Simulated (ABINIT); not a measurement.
An input for ABINIT 10.8.3.22 (patched build) (LiF (P6_3mc)):

```
acell 3*1.0 Angstrom
rprim 
  3.060939817494 -0.000000000024 0.000000000000
  -1.530469908727 2.650851641417 0.000000000000
  0.000000000000 0.000000000000 4.807324570000
ntypat 2
znucl 3 9
natom 4
typat 1 1 2 2
xred 
  0.333333333333 0.666666666667 0.381154260000
  0.666666666667 0.333333333333 0.881154260000
  0.333333333333 0.666666666667 0.993843740000
  0.666666666667 0.333333333333 0.493843740000
pp_dirpath "pseudos"
pseudos "Li.upf, F.upf"
ecut 36
ngkpt 3 3 2
nshiftk 1
shiftk 0 0 0
kptopt 1
chksymbreak 0
istwfk *1
occopt 1
irdwfk 1
optdriver 3
nband 85
ecuteps 4
inclvkb 2
awtr 1
symchi 1
gwcalctyp 1
nfreqre 0
nfreqim 8
gwrpacorr 1
indata_prefix "in"
outdata_prefix "out"
tmpdata_prefix "tmp"
```

```sh
abinit run.abi > log
```

**Question.** How long will it take on 1 MPI rank of Arm Neoverse N1, shared host, and how much memory?

It took 28 s; on shared hardware allow 14 s to 56 s. Peak host memory was 0.18 GiB.

[Paths, hosts, dates, memory and timing lines, banners, echoed tables and standing remarks are left out of the program output.]

[Logs are printed without paths, hosts, clocks, repeated set-up lines and the standing remarks that a program may print on its own settings, such as how far it seeks lower states.]

[Runs of the session that timed out or met a known fault of the program may be left out.]

[Hosts, paths, dates, database ids (printed as entryN), source tags and the programs' standing remarks are cut or masked in the printed files.]

[G0W0 gaps are taken among the corrected bands and points alone; a level outside them can change the order at an edge.]

[Where the unnamed code stands beside ABINIT at settings called matched, ABINIT's density can come from a denser mesh and the files from another edition; pairs whose starting gaps differed by over 0.03 eV were left out, so agreement reads better than it is.]
